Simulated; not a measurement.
# Quasi-harmonic thermodynamics of BP (F-43m), part 2 of 3

Wanted: α(T), C_P(T) and B(T) of BP in the quasi-harmonic approximation.

Experimental results on record:
- volume expansion coefficient 9.6 1e-6/K near room temperature (given in “Thermal expansion coefficients of high thermal conducting BAs and BP materials (three times its linear coefficient)”, 2019, arxiv:1906.04101)

DFT LDA, scalar-relativistic, plane waves, PAW.

So far. Step 2 (A first coarse run): The start is under -5.1 GPa at this level and looks like an insulator or semiconductor on this mesh. Step 4 (Relaxing to small residual forces and stress): The residual pressure is 0.0015 GPa, small enough for phonons. The relaxed cell has a = 4.490 Å (conventional setting).

**5. The quasi-harmonic study, cutoff 487.2 eV, k-mesh 12×12×12**

Thermal expansion follows from how the free energy of the vibrations (and of the electrons in a metal) changes with strain, so the program makes strained cells, their phonons and a fit in one run.

File input.yaml:

```yaml
crystal:
  lattice:
    - [0.0, 2.2452187559, 2.2452187559]
    - [2.2452187559, 0.0, 2.2452187559]
    - [2.2452187559, 2.2452187559, 0.0]
  atoms:
    - { symbol: B, position: [0.0, 0.0, 0.0] }
    - { symbol: P, position: [0.25, 0.25, 0.25] }
kpoints:
  mp_grid: { grid: [12, 12, 12] }
hamiltonian:
  xc: lda
scf:
  occupations: { method: fixed }
output:
  eigenvalues: true
phonons:
  method: dfpt
  qmesh: [2, 2, 2]
  temperatures: { t_max: 800.0, t_step: 50 }
  thermal_expansion: {}
```

Started as:

```console
> dft run input.yaml --threads 4 --pin off --max-ram 8192MiB --backend cpu --events-out ev --progress --plain --runs-dir out
```

Numbers of over 12 decimals in the logs are rounded to 6 here.

What it wrote:

```text
Warning: phonons: the dynamical matrix that this run interpolates holds no multipole term above the dipole-dipole one, and a site of this crystal is no centre of inversion, so its interpolated transverse optical and acoustic branches and sound speeds can stay off near Gamma, and the density of states and the thermodynamics with them. What a run solves at a wave vector of phonons.qpoints, Gamma apart, where the deck admits one, is free of this, and under fd what a larger phonons.supercell samples
[...]
Crystal: 2 atoms, lattice volume = 22.636 Å³
Basis set: ecut = 487.2 eV, 537 PW (Γ), exchange–correlation on 48×48×48 points (8 copies of the dense FFT grid, shifted against one another)
Bands: 8, of which v1, the nominal top of the filled ones, is band 4 counted from 1 (3 counted from 0)
Symmetry: 24 space group operations
[...]
k-points: 72 of 1728 (time reversal used)
[...]
SCF iter   1: F=—  HF=-876.641252 eV  |F-HF|=—  |Δ(HF+E_count)|=         —  Δρ=5.40e-3  dr2=5.08e-3  ethr=1.77e-3  ⟨swp⟩=5.1  Hψ=4231  notcnv=0  defer=137
[...]
SCF iter   8: F=-876.640141 eV  HF=-876.640141 eV  |F-HF|=9.55e-12  |Δ(HF+E_count)|=  3.60e-11  Δρ=2.23e-7  dr2=1.28e-11  ethr=1.00e-12  ⟨swp⟩=10.2  Hψ=4040  notcnv=0
SCF 1 converged in 8 iterations: F = -876.640141 eV  dr2 = 1.28e-11
[...]
relax step   1: F+E_penalty+E_count = -876.64014132 eV  Δ(F+E_penalty+E_count) = +0.000e0 eV  max|allowed force component| = 3.793e-16 eV/Å  Δτ_max = 0.0000 Å  (8 SCF iters, accepted)
SCF converged after 8 iterations
Free energy (F): -876.640141 eV
[...]
Internal energy: -876.640141 eV  (E = F + TS)
E sigma→0 (E₀):  -876.640141 eV
Fermi energy:    9.488725 eV
[...]
--- Stress (GPa, compression-positive) ---
       -0.011497      -0.000000      -0.000000
        0.000000      -0.011497       0.000000
        0.000000       0.000000      -0.011497
  P = ⅓ Tr σ = -0.0115 GPa (-0.115 kbar)
--- Band table (eV; the first three rows and the last of 72) ---
[...]
── thermal expansion: 3 new cells, 3 in all ──
thermal expansion: relaxation of cell 2
thermal expansion: relaxation of cell 3
── thermal expansion: 2 new cells, 5 in all ──
thermal expansion: relaxation of cell 4
thermal expansion: lower-state search of cell 4
thermal expansion: phonons of cell 4
thermal expansion: relaxation of cell 5
thermal expansion: phonons of cell 5
── thermal expansion: 5 new cells, 10 in all ──
thermal expansion: relaxation of cell 6
thermal expansion: relaxation of cell 7
thermal expansion: relaxation of cell 8
thermal expansion: relaxation of cell 9
thermal expansion: relaxation of cell 10
thermal expansion: phonons of cell 6
thermal expansion: phonons of cell 7
WARN: thermal expansion: narrow_supercell: the supercell is narrow for a crystal that has a band gap and may be polar, so the expansion can be far off: type phonons.supercell or phonons.qmesh [3, 3, 3] or more in a new run
--- Relaxed structure (1 steps of the walk, 1 accepted, 0 SCFs on fresh bases) ---
  F+E_penalty+E_count = -876.64014132 eV   max|allowed force component| = 3.793e-16 eV/Å
  atoms:
    - { symbol: B, position: [0.0, 0.0, 0.0] }
    - { symbol: P, position: [0.25, 0.25, 0.25] }
--- Thermal expansion: 10 cells in 3 rounds, 0 GPa ---
  no lower state was reached at cell 4
  without vibrations: a 3.17515, b 3.17515, c 3.17515 Å, V 22.6348 Å³, B 175.76 GPa
  at 0 K: a 3.18376, b 3.18376, c 3.18376 Å, V 22.8194 Å³, B 172.31 GPa
  zero-point expansion: a +0.271, b +0.271, c +0.271, V +0.816 %
      T/K        a/Å        b/Å        c/Å       V/Å³ | expansion of a, b, c, V (1e-6/K)   | that of V in the mean from 25 °C | C_P, C_V (J/mol K of the cell) | B_T, B_S (GPa)
     0.00    3.18376    3.18376    3.18376    22.8194 |    0.00    0.00    0.00    0.00 |    2.42 |     0.000     0.000 |   172.31   172.31
   100.00    3.18377    3.18377    3.18377    22.8197 |    0.16    0.16    0.16    0.47 |    3.58 |     6.746     6.746 |   172.27   172.27
   200.00    3.18396    3.18396    3.18396    22.8237 |    1.16    1.16    1.16    3.48 |    5.44 |    19.132    19.126 |   171.91   171.97
   298.15    3.18452    3.18452    3.18452    22.8359 |    2.44    2.44    2.44    7.32 |       - |    29.020    28.982 |   171.20   171.42
   350.00    3.18497    3.18497    3.18497    22.8456 |    2.99    2.99    2.99    8.98 |    8.18 |    32.897    32.831 |   170.73   171.07
   450.00    3.18606    3.18606    3.18606    22.8690 |    3.79    3.79    3.79   11.37 |    9.55 |    38.212    38.076 |   169.71   170.32
   550.00    3.18736    3.18736    3.18736    22.8970 |    4.32    4.32    4.32   12.96 |   10.62 |    41.595    41.381 |   168.62   169.50
   650.00    3.18880    3.18880    3.18880    22.9280 |    4.68    4.68    4.68   14.05 |   11.46 |    43.827    43.531 |   167.49   168.63
   750.00    3.19034    3.19034    3.19034    22.9612 |    4.95    4.95    4.95   14.84 |   12.14 |    45.365    44.985 |   166.33   167.73
   800.00    3.19113    3.19113    3.19113    22.9784 |    5.05    5.05    5.05   15.16 |   12.44 |    45.960    45.538 |   165.74   167.28
  the static fit leaves 0.001 meV an atom of the energies and, of the stresses, 0.000 GPa of each cell's largest along a strain (root mean squares over the cells), whose Pulay part it has at -0.020 GPa
  vibrations' free energy: its fit passes through its cells
  the electrons' free energy at temperature is not in it: every band gap is over 0.83 eV
  free energies summed between the sampled wave vectors
  estimated error of the fitted expansion in any direction: up to 0.024e-6/K, at 800 K, with few degrees of freedom (an estimate, not a bound: it was exceeded on models of known expansion)
  by sums over the sampled wave vectors an expansion of the volume parts by up to 2.11e-6/K
  by a static energy of one degree less an expansion of the volume parts by up to 0.00e-6/K
  band gaps on the cells' k-points are 1.107 to 1.184 eV
  narrow_supercell: the supercell is narrow for a crystal that has a band gap and may be polar, so the expansion can be far off: type phonons.supercell or phonons.qmesh [3, 3, 3] or more in a new run
```

Elapsed: 63 s, on 4 threads of Arm Neoverse V1, shared host; peak memory 0.68 GiB.

Numbers from this step:

```yaml
pressure: -0.01150 GPa
volume_expansion_coefficient_at_298_k: 7.316 1e-6/K
c_p_at_298_k: 14.51 J/mol-atom/K
entropy_at_298_k: 10.44 J/mol-atom/K
isothermal_bulk_modulus_at_298_k: 171.2 GPa
grueneisen_parameter_at_298_k: 0.5943
volume_at_298_k: 11.42 Å³/atom
principal_linear_expansion_coefficients_at_298_k: 2.439, 2.439, 2.439 1e-6/K
```

Strained cells of the study; zero-point energy where phonons were solved; the pressures are stresses at a fixed cutoff and can carry an offset from the finite basis. Expansion cells, by row:

```csv
cell,|a| (Å),|b| (Å),|c| (Å),V (Å³/atom),E - E_lowest (meV/atom),"pressure, compression positive (GPa)",gap (eV),zero-point energy (meV/atom)
1,3.175,3.175,3.175,11.32,0,-0.032,1.145,-
2,3.201,3.201,3.201,11.59,3.517,-4.046,1.175,-
3,3.15,3.15,3.15,11.05,3.578,4.361,1.114,-
4,3.175,3.175,3.175,11.32,0,-0.05,1.145,102.7
5,3.191,3.191,3.191,11.49,1.408,-2.604,1.164,101.2
6,3.183,3.183,3.183,11.4,0.317,-1.26,1.154,102
7,3.198,3.198,3.198,11.56,2.735,-3.586,1.171,100.6
8,3.144,3.144,3.144,10.99,5.594,5.509,1.107,-
9,3.16,3.16,3.16,11.15,1.371,2.653,1.126,-
10,3.209,3.209,3.209,11.68,6.081,-5.25,1.184,-
```

Quasi-harmonic; a, b, c are the run's own cell vectors. Expansion, by row:

```csv
T (K),a (Å),b (Å),c (Å),alpha (deg),beta (deg),gamma (deg),cell volume (Å³/cell),alpha_a (1e-6/K),alpha_b (1e-6/K),alpha_c (1e-6/K),alpha_V (1e-6/K),C_P (J/mol-atom/K),C_V (J/mol-atom/K),S (J/mol-atom/K),B_T (GPa),B_S (GPa),Grueneisen,extrapolation,fit error (1e-6/K)
0,3.184,3.184,3.184,60,60,60,22.82,0,0,0,0,0,0,0,172.3,172.3,-,0,0
50,3.184,3.184,3.184,60,60,60,22.82,0.02,0.02,0.02,0.05,0.591,0.591,0.184,172.3,172.3,0.102,0,0
100,3.184,3.184,3.184,60,60,60,22.82,0.16,0.16,0.16,0.47,3.373,3.373,1.37,172.3,172.3,0.166,0,0
150,3.184,3.184,3.184,60,60,60,22.82,0.55,0.55,0.55,1.65,6.545,6.544,3.341,172.1,172.2,0.299,0,0
200,3.184,3.184,3.184,60,60,60,22.82,1.16,1.16,1.16,3.48,9.566,9.563,5.642,171.9,172,0.43,0,0
250,3.184,3.184,3.184,60,60,60,22.83,1.83,1.83,1.83,5.5,12.29,12.28,8.077,171.6,171.7,0.529,0,0
298.1,3.185,3.185,3.185,60,60,60,22.84,2.44,2.44,2.44,7.32,14.51,14.49,10.44,171.2,171.4,0.594,0,0.01
300,3.185,3.185,3.185,60,60,60,22.84,2.46,2.46,2.46,7.38,14.59,14.57,10.53,171.2,171.4,0.596,0,0.01
350,3.185,3.185,3.185,60,60,60,22.85,2.99,2.99,2.99,8.98,16.45,16.41,12.92,170.7,171.1,0.642,0,0.01
400,3.185,3.185,3.185,60,60,60,22.86,3.43,3.43,3.43,10.3,17.93,17.88,15.22,170.2,170.7,0.675,0,0.01
450,3.186,3.186,3.186,60,60,60,22.87,3.79,3.79,3.79,11.37,19.11,19.04,17.4,169.7,170.3,0.698,0,0.01
500,3.187,3.187,3.187,60,60,60,22.88,4.08,4.08,4.08,12.24,20.04,19.96,19.46,169.2,169.9,0.715,0,0.01
550,3.187,3.187,3.187,60,60,60,22.9,4.32,4.32,4.32,12.96,20.8,20.69,21.41,168.6,169.5,0.728,0,0.01
600,3.188,3.188,3.188,60,60,60,22.91,4.52,4.52,4.52,13.55,21.41,21.28,23.25,168.1,169.1,0.738,0,0.01
650,3.189,3.189,3.189,60,60,60,22.93,4.68,4.68,4.68,14.05,21.91,21.77,24.98,167.5,168.6,0.747,0,0.01
700,3.19,3.19,3.19,60,60,60,22.94,4.83,4.83,4.83,14.48,22.33,22.16,26.62,166.9,168.2,0.753,0,0.01
750,3.19,3.19,3.19,60,60,60,22.96,4.95,4.95,4.95,14.84,22.68,22.49,28.17,166.3,167.7,0.759,0,0.02
800,3.191,3.191,3.191,60,60,60,22.98,5.05,5.05,5.05,15.16,22.98,22.77,29.65,165.7,167.3,0.764,0,0.02
```

Expansion coefficient against temperature; values in 1e-6/K:

```csv
temperature (K),volume,principal 1
0,0,0
50,0.05,0.02
100,0.47,0.16
150,1.65,0.55
200,3.48,1.16
250,5.5,1.83
298,7.32,2.44
300,7.38,2.46
350,8.98,2.99
400,10.3,3.43
450,11.4,3.79
500,12.2,4.08
550,13.0,4.32
600,13.6,4.52
650,14.1,4.68
700,14.5,4.83
750,14.8,4.95
800,15.2,5.05
```

At 298 K the volume expansion is 7.32 × 10⁻⁶/K and B_T is 171 GPa. The log warns that this q-mesh is too narrow, so the figure can be far off. The program raised the cutoff to 487.2 eV by itself: with no cutoff typed, the study takes about 1.16 times the default for its relaxations and scales it with the volume for the phonons.

**6. The quasi-harmonic study, k-mesh 8×8×8, q-mesh 4×4×4**

The study relaxes the crystal at several strains, solves the phonons on some of them and minimises the free energy at each temperature (static energy, vibrations, the electrons in a metal, and PV under a set pressure); the q-mesh sets how far the force constants reach.

Edit input.yaml of step 5 so:

```diff
@@ -9,3 +9,3 @@
 kpoints:
-  mp_grid: { grid: [12, 12, 12] }
+  mp_grid: { grid: [8, 8, 8] }
 hamiltonian:
@@ -18,3 +18,3 @@
   method: dfpt
-  qmesh: [2, 2, 2]
+  qmesh: [4, 4, 4]
   temperatures: { t_max: 800.0, t_step: 50 }
```

What it wrote:

```text
[...]
Crystal: 2 atoms, lattice volume = 22.636 Å³
Basis set: ecut = 487.2 eV, 537 PW (Γ), exchange–correlation on 48×48×48 points (8 copies of the dense FFT grid, shifted against one another)
Bands: 8, of which v1, the nominal top of the filled ones, is band 4 counted from 1 (3 counted from 0)
Symmetry: 24 space group operations
[...]
k-points: 29 of 512 (time reversal used)
[...]
SCF iter   1: F=—  HF=-876.638964 eV  |F-HF|=—  |Δ(HF+E_count)|=         —  Δρ=5.35e-3  dr2=4.93e-3  ethr=1.77e-3  ⟨swp⟩=5.1  Hψ=1709  notcnv=0  defer=54
[...]
SCF iter   8: F=-876.637882 eV  HF=-876.637882 eV  |F-HF|=4.43e-12  |Δ(HF+E_count)|=  4.64e-11  Δρ=1.52e-7  dr2=5.68e-12  ethr=1.00e-12  ⟨swp⟩=10.9  Hψ=1594  notcnv=0
SCF 1 converged in 8 iterations: F = -876.637882 eV  dr2 = 5.68e-12
[...]
relax step   1: F+E_penalty+E_count = -876.63788229 eV  Δ(F+E_penalty+E_count) = +0.000e0 eV  max|allowed force component| = 3.516e-16 eV/Å  Δτ_max = 0.0000 Å  (8 SCF iters, accepted)
SCF converged after 8 iterations
Free energy (F): -876.637882 eV
[...]
Internal energy: -876.637882 eV  (E = F + TS)
E sigma→0 (E₀):  -876.637882 eV
Fermi energy:    9.489826 eV
[...]
--- Stress (GPa, compression-positive) ---
        0.008057      -0.000000      -0.000000
        0.000000       0.008057       0.000000
       -0.000000       0.000000       0.008057
  P = ⅓ Tr σ = 0.0081 GPa (0.081 kbar)
--- Band table (eV; the first three rows and the last of 29) ---
[...]
── thermal expansion: 3 new cells, 3 in all ──
thermal expansion: relaxation of cell 2
thermal expansion: relaxation of cell 3
── thermal expansion: 2 new cells, 5 in all ──
thermal expansion: relaxation of cell 4
thermal expansion: lower-state search of cell 4
thermal expansion: phonons of cell 4
thermal expansion: relaxation of cell 5
thermal expansion: phonons of cell 5
── thermal expansion: 5 new cells, 10 in all ──
thermal expansion: relaxation of cell 6
thermal expansion: relaxation of cell 7
thermal expansion: relaxation of cell 8
thermal expansion: relaxation of cell 9
thermal expansion: relaxation of cell 10
thermal expansion: phonons of cell 6
thermal expansion: phonons of cell 7
--- Relaxed structure (1 steps of the walk, 1 accepted, 0 SCFs on fresh bases) ---
  F+E_penalty+E_count = -876.63788229 eV   max|allowed force component| = 3.516e-16 eV/Å
  atoms:
    - { symbol: B, position: [0.0, 0.0, 0.0] }
    - { symbol: P, position: [0.25, 0.25, 0.25] }
--- Thermal expansion: 10 cells in 3 rounds, 0 GPa ---
  no lower state was reached at cell 4
  without vibrations: a 3.17527, b 3.17527, c 3.17527 Å, V 22.6373 Å³, B 175.78 GPa
  at 0 K: a 3.18426, b 3.18426, c 3.18426 Å, V 22.8303 Å³, B 172.29 GPa
  zero-point expansion: a +0.283, b +0.283, c +0.283, V +0.852 %
[...]
0.00    3.18426    3.18426    3.18426    22.8303 |    0.00    0.00    0.00    0.00 |    3.08 |     0.000     0.000 |   172.29   172.29
   100.00    3.18428    3.18428    3.18428    22.8308 |    0.28    0.28    0.28    0.85 |    4.53 |     5.897     5.897 |   172.25   172.25
   200.00    3.18455    3.18455    3.18455    22.8364 |    1.49    1.49    1.49    4.48 |    6.62 |    18.870    18.861 |   171.90   171.98
   298.15    3.18524    3.18524    3.18524    22.8513 |    2.87    2.87    2.87    8.62 |       - |    29.075    29.022 |   171.16   171.47
   350.00    3.18576    3.18576    3.18576    22.8626 |    3.46    3.46    3.46   10.37 |    9.53 |    33.011    32.923 |   170.67   171.13
   450.00    3.18700    3.18700    3.18700    22.8893 |    4.29    4.29    4.29   12.86 |   10.97 |    38.366    38.192 |   169.63   170.40
   550.00    3.18846    3.18846    3.18846    22.9208 |    4.83    4.83    4.83   14.50 |   12.08 |    41.756    41.487 |   168.50   169.60
   650.00    3.19007    3.19007    3.19007    22.9554 |    5.21    5.21    5.21   15.63 |   12.95 |    43.989    43.622 |   167.34   168.75
   750.00    3.19178    3.19178    3.19178    22.9923 |    5.48    5.48    5.48   16.45 |   13.66 |    45.529    45.062 |   166.14   167.87
   800.00    3.19266    3.19266    3.19266    23.0114 |    5.59    5.59    5.59   16.78 |   13.97 |    46.126    45.609 |   165.54   167.42
[...]
vibrations' free energy: its fit passes through its cells
  the electrons' free energy at temperature is not in it: every band gap is over 0.83 eV
  free energies summed between the sampled wave vectors
[...]
band gaps on the cells' k-points are 1.153 to 1.219 eV
```

It took 1.8 min on 4 threads; peak memory 0.68 GiB; 6.8 min of CPU time.

Numbers from this step:

```
pressure                                         : 0.008057 GPa
gap on the k-mesh                                : 1.184 eV
volume expansion coefficient at 298 K            : 8.622 1e-6/K
C_P at 298 K                                     : 14.54 J/mol-atom/K
entropy at 298 K                                 : 9.892 J/mol-atom/K
Grüneisen parameter at 298 K                     : 0.6998
volume at 298 K                                  : 11.43 Å³/atom
principal linear expansion coefficients at 298 K : 2.874, 2.874, 2.874 1e-6/K
```

Strained cells of the study; zero-point energy where phonons were solved; the pressures are stresses at a fixed cutoff and can carry an offset from the finite basis. Expansion cells, by row:

```csv
cell,|a| (Å),|b| (Å),|c| (Å),V (Å³/atom),E - E_lowest (meV/atom),"pressure, compression positive (GPa)",gap (eV),zero-point energy (meV/atom)
1,3.175,3.175,3.175,11.32,0,-0.012,1.184,-
2,3.201,3.201,3.201,11.59,3.488,-4.029,1.209,-
3,3.15,3.15,3.15,11.05,3.613,4.383,1.159,-
4,3.175,3.175,3.175,11.32,0,-0.049,1.184,102.8
5,3.191,3.191,3.191,11.49,1.409,-2.604,1.2,101.2
6,3.183,3.183,3.183,11.41,0.365,-1.35,1.192,102
7,3.199,3.199,3.199,11.58,3.161,-3.843,1.207,100.4
8,3.144,3.144,3.144,10.99,5.598,5.51,1.153,-
9,3.16,3.16,3.16,11.15,1.37,2.654,1.169,-
10,3.211,3.211,3.211,11.71,7.025,-5.62,1.219,-
```

Quasi-harmonic; a, b, c are the run's own cell vectors. Expansion, by row:

```csv
T (K),a (Å),b (Å),c (Å),alpha (deg),beta (deg),gamma (deg),cell volume (Å³/cell),alpha_a (1e-6/K),alpha_b (1e-6/K),alpha_c (1e-6/K),alpha_V (1e-6/K),C_P (J/mol-atom/K),C_V (J/mol-atom/K),S (J/mol-atom/K),B_T (GPa),B_S (GPa),Grueneisen,extrapolation,fit error (1e-6/K)
0,3.184,3.184,3.184,60,60,60,22.83,0,0,0,0,0,0,0,172.3,172.3,-,0,0
50,3.184,3.184,3.184,60,60,60,22.83,0.04,0.04,0.04,0.11,0.387,0.387,0.107,172.3,172.3,0.333,0,0
100,3.184,3.184,3.184,60,60,60,22.83,0.28,0.28,0.28,0.85,2.948,2.948,1.054,172.2,172.2,0.341,0,0
150,3.184,3.184,3.184,60,60,60,22.83,0.79,0.79,0.79,2.38,6.254,6.253,2.874,172.1,172.2,0.451,0,0
200,3.185,3.185,3.185,60,60,60,22.84,1.49,1.49,1.49,4.48,9.435,9.43,5.114,171.9,172,0.562,0,0
250,3.185,3.185,3.185,60,60,60,22.84,2.23,2.23,2.23,6.69,12.26,12.25,7.532,171.6,171.7,0.645,0,0.01
298.1,3.185,3.185,3.185,60,60,60,22.85,2.87,2.87,2.87,8.62,14.54,14.51,9.892,171.2,171.5,0.7,0,0.01
300,3.185,3.185,3.185,60,60,60,22.85,2.9,2.9,2.9,8.69,14.62,14.59,9.983,171.1,171.5,0.702,0,0.01
350,3.186,3.186,3.186,60,60,60,22.86,3.46,3.46,3.46,10.37,16.51,16.46,12.38,170.7,171.1,0.74,0,0.01
400,3.186,3.186,3.186,60,60,60,22.88,3.92,3.92,3.92,11.75,18,17.94,14.69,170.2,170.8,0.768,0,0.01
450,3.187,3.187,3.187,60,60,60,22.89,4.29,4.29,4.29,12.86,19.18,19.1,16.88,169.6,170.4,0.787,0,0.01
500,3.188,3.188,3.188,60,60,60,22.9,4.59,4.59,4.59,13.76,20.12,20.01,18.95,169.1,170,0.802,0,0.01
550,3.188,3.188,3.188,60,60,60,22.92,4.83,4.83,4.83,14.5,20.88,20.74,20.91,168.5,169.6,0.813,0,0.01
600,3.189,3.189,3.189,60,60,60,22.94,5.04,5.04,5.04,15.12,21.49,21.33,22.75,167.9,169.2,0.822,0,0.01
650,3.19,3.19,3.19,60,60,60,22.96,5.21,5.21,5.21,15.63,21.99,21.81,24.49,167.3,168.8,0.829,0,0.01
700,3.191,3.191,3.191,60,60,60,22.97,5.36,5.36,5.36,16.07,22.41,22.2,26.14,166.7,168.3,0.835,0,0.01
750,3.192,3.192,3.192,60,60,60,22.99,5.48,5.48,5.48,16.45,22.76,22.53,27.7,166.1,167.9,0.84,0,0.02
800,3.193,3.193,3.193,60,60,60,23.01,5.59,5.59,5.59,16.78,23.06,22.8,29.17,165.5,167.4,0.844,0,0.03
```

Table of expansion coefficient by temperature; values in 1e-6/K:

```csv
temperature (K),volume,principal 1
0,0,0
50,0.11,0.04
100,0.85,0.28
150,2.38,0.79
200,4.48,1.49
250,6.69,2.23
298,8.62,2.87
300,8.69,2.9
350,10.4,3.46
400,11.8,3.92
450,12.9,4.29
500,13.8,4.59
550,14.5,4.83
600,15.1,5.04
650,15.6,5.21
700,16.1,5.36
750,16.4,5.48
800,16.8,5.59
```

Changing the q-mesh (2×2×2 → 4×4×4) and the k-mesh (12×12×12 → 8×8×8) takes the volume expansion at 298 K from 7.32 to 8.62 × 10⁻⁶/K and B_T from 171 to 171 GPa.

**7. Relaxing at another setting**

The functional, the potentials or the cutoff change, so the crystal is relaxed again at the new setting.

input.yaml, the sections that differ from step 6:

```yaml
kpoints:
  mp_grid: { grid: [12, 12, 12] }
output:
  forces: true
  stress: true
  eigenvalues: true
basis:
  ecutwfc: 320.0
relax:
  adjacent_minimum: "off"
  f_tol: 0.001
  max_steps: 60
  cell: { stress_tol: 0.01 }
# crystal, hamiltonian, scf: as in step 6
# phonons: removed
```

What it wrote:

```text
Warning: basis.ecutwfc = 320 eV is below the records' recommended 420 eV, and the density's cutoff is lower with it unless basis.ecutrho_ratio is high enough to keep the records' density cutoff: compare with a run at a higher cutoff
[...]
Crystal: 2 atoms, lattice volume = 22.636 Å³
Basis set: ecut = 320 eV, 283 PW (Γ)
[...]
0.000000       0.000000      -0.006225
  P = ⅓ Tr σ = -0.0062 GPa (-0.062 kbar)
--- Band table (eV; the first three rows and the last of 72) ---
[...]
--- Relaxed structure (2 steps of the walk, 2 accepted, 1 SCFs on fresh bases) ---
[...]
cell:  # Å, volume = 22.6353 Å³
    - [0, 2.245186, 2.245186]
    - [2.245186, 0, 2.245186]
    - [2.245186, 2.245186, 0]
  atoms:
    - { symbol: B, position: [0, 0, 0] }
    - { symbol: P, position: [0.25, 0.25, 0.25] }
[key lines of the parts left out:]
SCF converged after 5 iterations
Free energy (F): -876.579576 eV
Fermi energy:    9.500117 eV
```

Run time: 1.2 s. Hardware: 4 threads; peak memory 0.32 GiB; 4.2 s of CPU time.

Little changed from the start: no atom moved by 0.005 Å and no cell edge by 0.1 %.

This step gave:

| Quantity | Value |
| --- | --- |
| pressure | -0.006225 GPa |
| gap on the k-mesh | 1.139 eV |

The residual pressure is -0.0062 GPa, small enough for phonons.

(Part 2 of 3 ends here.)

[Logs are printed without paths, hosts, clocks, repeated set-up lines and the standing remarks that a program may print on its own settings, such as how far it seeks lower states.]

[Hosts, paths, dates, database ids (printed as entryN), source tags and the programs' standing remarks are cut or masked in the printed files.]

[A step with changed settings may run another functional than the one named; its input shows which.]

[Pressures of single members of a volume series are the stress at the run's cutoff; with an incomplete basis they can lie off −dE/dV of the same runs, and they are not shown converged.]
